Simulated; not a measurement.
# Magnetic state of Sr2MnO4 from several starts, part 2 of 2

Aim: find out whether Sr2MnO4 carries moments, and which collinear order costs least.

Plane-wave spin-polarised DFT; first run at PBEsol with U = 4 eV on Mn d; each input names its own settings.

So far, largest site moment (μB): step 2 (run 1 (ferro +)) 2.66; step 3 (order 2, typed as antiferro q=(0,0,1/2) +−) 2.62.

In doubt: couplings from runs with rigid moments are approximate, which bears on exchange couplings and what follows from them.

### 4. Run 3 (antiferro q=(0,1/2,0) +−)

Level of this step: PBEsol with U = 4 eV on Mn d; plane-wave spin-polarised DFT, collinear, default PAW files, self-consistent single point.

The density is converged from the given moments; the state reached depends on that start.

To compare like with like, the orbital state of the lowest run so far is carried over.

This order needs a doubled cell of 14 atoms.

This run holds the same structure in another cell (b 6.798 → 13.595 Å, c 13.595 → 6.798 Å).

Input file input.yaml:

```yaml
crystal:
  lattice:
    - [-1.8935, 1.8935, 6.248]
    - [3.787, -3.787, 12.496]
    - [1.8935, 1.8935, -6.248]
  atoms:
    - { symbol: Sr, position: [0.356, 0.178, 0.0] }
    - { symbol: Sr, position: [0.356, 0.678, 0.0] }
    - { symbol: Sr, position: [0.644, 0.322, 0.0] }
    - { symbol: Sr, position: [0.644, 0.822, 0.0] }
    - { symbol: Mn, position: [0.0, 0.0, 0.0], spin: 4.5 }
    - { symbol: Mn, position: [0.0, 0.5, 0.0], spin: -4.5 }
    - { symbol: O, position: [0.5, 0.0, 0.5] }
    - { symbol: O, position: [0.5, 0.5, 0.5] }
    - { symbol: O, position: [0.0, 0.25, 0.5] }
    - { symbol: O, position: [0.0, 0.75, 0.5] }
    - { symbol: O, position: [0.157, 0.0785, 0.0] }
    - { symbol: O, position: [0.157, 0.5785, 0.0] }
    - { symbol: O, position: [0.843, 0.4215, 0.0] }
    - { symbol: O, position: [0.843, 0.9215, 0.0] }
magnetization:
  spin_polarized: true
kpoints:
  mp_grid: { grid: [12, 6, 12] }
hamiltonian:
  xc: pbesol
  hubbard:
    occupation_matrices:
      a2_more:
        matrix:
          - [0.5893, 0.0, 0.0, 0.0, 0.0002]
          - [0.0, 0.995, 0.0, 0.0, 0.0]
          - [0.0, 0.0, 0.995, 0.0, 0.0]
          - [0.0, 0.0, 0.0, 0.505, 0.0]
          - [0.0002, 0.0, 0.0, 0.0, 0.994]
      a2_less:
        matrix:
          - [0.3452, 0.0, 0.0, 0.0, 0.0002]
          - [0.0, 0.1561, 0.0, 0.0, 0.0]
          - [0.0, 0.0, 0.1561, 0.0, 0.0]
          - [0.0, 0.0, 0.0, 0.3112, 0.0]
          - [0.0002, 0.0, 0.0, 0.0, 0.1636]
    sites:
      - { site: 4, l: d, u_eff: 4.0, starting_ns: [{ spin: up, occupation_matrix: a2_more }, { spin: down, occupation_matrix: a2_less }] }
      - { site: 5, l: d, u_eff: 4.0, starting_ns: [{ spin: up, occupation_matrix: a2_less }, { spin: down, occupation_matrix: a2_more }] }
    projectors: ortho-atomic
scf:
  occupations: { method: fermi_dirac, width: 0.02 }
  lower_state_search: "off"
checkpoint:
  write: ground.run
  compress: false
  write_wavefunctions: false
  write_every: 100000
```

Command:

```
> dft run input.yaml --threads 4 --pin off --max-ram 8192MiB --backend cpu --events-out ev --progress --plain --runs-dir out
```

Numbers of over 12 decimals in the logs are rounded to 6 here.

Output:

```text
[...]
Free energy (F): -26202.597512 eV
[...]
Internal energy: -26202.597428 eV  (E = F + TS)
E sigma→0 (E₀):  -26202.597470 eV
Entropy (-TS):   -0.000084 eV (-0.006 meV/atom)
Fermi energy:    9.469804 eV
[...]
--- Specified on-site occupations, and those of the state reported ---
  electrons in the specified blocks: 10.4210 specified, 10.4157 found
[...]
Occupation matrices written to <dir>
[key lines of the parts left out:]
SCF converged after 18 iterations
Magnetization: 0.0000 μB (59.0000 up, 59.0000 down)
```

Run time: 3.8 min. Hardware: 4 threads of Arm Neoverse V1, shared host; peak memory 6.5 GiB.

Site moment by atom:

| atom | site moment (μB) |
| --- | --- |
| Sr1 | 0.00 |
| Sr2 | 0.00 |
| Sr3 | 0.00 |
| Sr4 | 0.00 |
| Mn5 | 2.62 |
| Mn6 | -2.62 |
| O7 | 0.00 |
| O8 | 0.00 |
| O9 | 0.00 |
| O10 | 0.00 |
| O11 | -0.04 |
| O12 | 0.04 |
| O13 | 0.04 |
| O14 | -0.04 |

The run ends antiferromagnetic, with moments up to 2.62 μB, 5.01 meV an atom below the first run in free energy.

### 5. Order 4, typed as ferro +

The density is converged from the given moments; the state reached depends on that start.

An open shell under U can end in several orbital states, so this order is run again from the occupation matrices of the lowest run so far.

Input file input.yaml:

```yaml
crystal:
  lattice:
    - [-1.8935, 1.8935, 6.248]
    - [1.8935, -1.8935, 6.248]
    - [1.8935, 1.8935, -6.248]
  atoms:
    - { symbol: Sr, position: [0.356, 0.356, 0.0] }
    - { symbol: Sr, position: [0.644, 0.644, 0.0] }
    - { symbol: Mn, position: [0.0, 0.0, 0.0], spin: 4.5 }
    - { symbol: O, position: [0.5, 0.0, 0.5] }
    - { symbol: O, position: [0.0, 0.5, 0.5] }
    - { symbol: O, position: [0.157, 0.157, 0.0] }
    - { symbol: O, position: [0.843, 0.843, 0.0] }
magnetization:
  spin_polarized: true
kpoints:
  mp_grid: { grid: [12, 12, 12] }
hamiltonian:
  xc: pbesol
  hubbard:
    occupation_matrices:
      a2_more:
        matrix:
          - [0.5893, 0.0, 0.0, 0.0, 0.0002]
          - [0.0, 0.995, 0.0, 0.0, 0.0]
          - [0.0, 0.0, 0.995, 0.0, 0.0]
          - [0.0, 0.0, 0.0, 0.505, 0.0]
          - [0.0002, 0.0, 0.0, 0.0, 0.994]
      a2_less:
        matrix:
          - [0.3452, 0.0, 0.0, 0.0, 0.0002]
          - [0.0, 0.1561, 0.0, 0.0, 0.0]
          - [0.0, 0.0, 0.1561, 0.0, 0.0]
          - [0.0, 0.0, 0.0, 0.3112, 0.0]
          - [0.0002, 0.0, 0.0, 0.0, 0.1636]
    sites:
      - { site: 2, l: d, u_eff: 4.0, starting_ns: [{ spin: up, occupation_matrix: a2_more }, { spin: down, occupation_matrix: a2_less }] }
    projectors: ortho-atomic
scf:
  occupations: { method: fermi_dirac, width: 0.02 }
  lower_state_search: "off"
checkpoint:
  write: ground.run
  compress: false
  write_wavefunctions: false
  write_every: 100000
```

Output:

```text
[...]
Crystal: 7 atoms, lattice volume = 89.605 Å³
Basis set: ecut = 420 eV, 1761 PW (Γ), FFT grids on a1+a3, a2+a3, a3
Bands: 39, of which v1, the nominal top of the filled ones, is band 30 counted from 1 (29 counted from 0)
Symmetry: 8 space group operations
k-points: 280 of 1728
[...]
Starting moments: Σ|m| = 4.5 μB on 1 of 7 sites
[...]
Free energy (F): -13101.263708 eV
[...]
Internal energy: -13101.262661 eV  (E = F + TS)
E sigma→0 (E₀):  -13101.263185 eV
Entropy (-TS):   -0.001047 eV (-0.150 meV/atom)
Fermi energy:    9.376298 eV
[...]
--- Specified on-site occupations, and those of the state reported ---
  electrons in the specified blocks: 5.2105 specified, 5.2030 found
[...]
Occupation matrices written to <dir>
[key lines of the parts left out:]
SCF converged after 17 iterations
Magnetization: 3.0208 μB (31.0104 up, 27.9896 down)
```

It took 57 s on 4 threads; peak memory 1.6 GiB; 3.7 min of CPU time.

The run ends ferromagnetic, with moments up to 2.66 μB.

It ends on the same state as the earlier run of this order.

### 6. The states side by side

Lowest of the starts tried; no proof of the ground state. Ranking, by row:

```csv
typed order,final state,order kept,energy over the lowest (meV an atom),energy (meV a magnetic atom),largest moment (μB),net moment (μB a cell),atoms
"antiferro q=(0,0,1/2) +-",antiferromagnetic,yes,0,0,2.623,0,14
"antiferro q=(0,1/2,0) +-",antiferromagnetic,yes,4.764,33.35,2.623,0,14
ferro +,ferromagnetic,yes,9.771,68.4,2.658,3.021,7
```

### 7. Check by the couplings

Couplings from a run on the lowest state (rigid moments), the nearest shells, then any above a tenth of the largest J:

| pair | distance (Å) | mean J (meV) | range within the shell (meV) |
| --- | --- | --- | --- |
| Mn–Mn | 3.79 | -10.2 | 0 |
| Mn–Mn | 5.36 | -0.296 | 0.010 |
| Mn–Mn | 6.80 | 0.0752 | 0 |
| Mn–Mn | 7.57 | -0.901 | 0 |
| Mn–Mn | 8.47 | 0.0651 | 0 |
| Mn–Mn | 8.65 | 1.2e-4 | 0 |
| Mn–Mn | 10.18 | -9.5e-4 | 0 |
| Mn–Mn | 10.71 | 0.00589 | 0 |

With E = −Σ J e·e over ordered pairs, summed pair by pair out to 11.50 Å, the orders cost (meV a magnetic atom):

```
             typed order  self-consistent  from the couplings
antiferro q=(0,0,1/2) +-              0.0                 0.0
antiferro q=(0,1/2,0) +-             33.4                38.8
                 ferro +             68.4                81.7
```

### 8. Results

| Item | Value |
| --- | --- |
| lowest state found | antiferromagnetic (typed antiferro q=(0,0,1/2) +−) |
| largest site moment in that state | 2.62 μB |
| net moment a cell in that state | 0 μB |
| next state | antiferromagnetic, 33.4 meV a magnetic atom higher |

In words: Of the runs that finished, the antiferromagnetic state from the start «antiferro q=(0,0,1/2) +−» lies lowest, with moments up to 2.62 μB, 33 meV a magnetic atom below the next, another antiferromagnetic state. The moments on Mn change by no more than 2 % between the orders, so they keep their size. The couplings rank the orders as the self-consistent runs do; the largest miss is 13.3 meV, on an order at 68.4 meV.

**Limits.** Only 3 distinct end states were reached, which is no proof of the ground state: further patterns and wavevectors are not in the ranking. The cell is a database entry; whether it is the phase that this substance takes at low temperature was not checked, so the results belong to this structure alone. The program's own search for lower states was off in the run that this rests on.

[Logs and program files are shortened in this print: banners, set-up blocks, solver, clock and traceback lines can be left out without a mark of their own.]

[Logs are printed without paths, hosts, clocks, repeated set-up lines and the standing remarks that a program may print on its own settings, such as how far it seeks lower states.]

[Hosts, paths, dates, database ids (printed as entryN), source tags and the programs' standing remarks are cut or masked in the printed files.]

[Where a cell is said to come from a database of computed structures, the database is the Materials Project.]
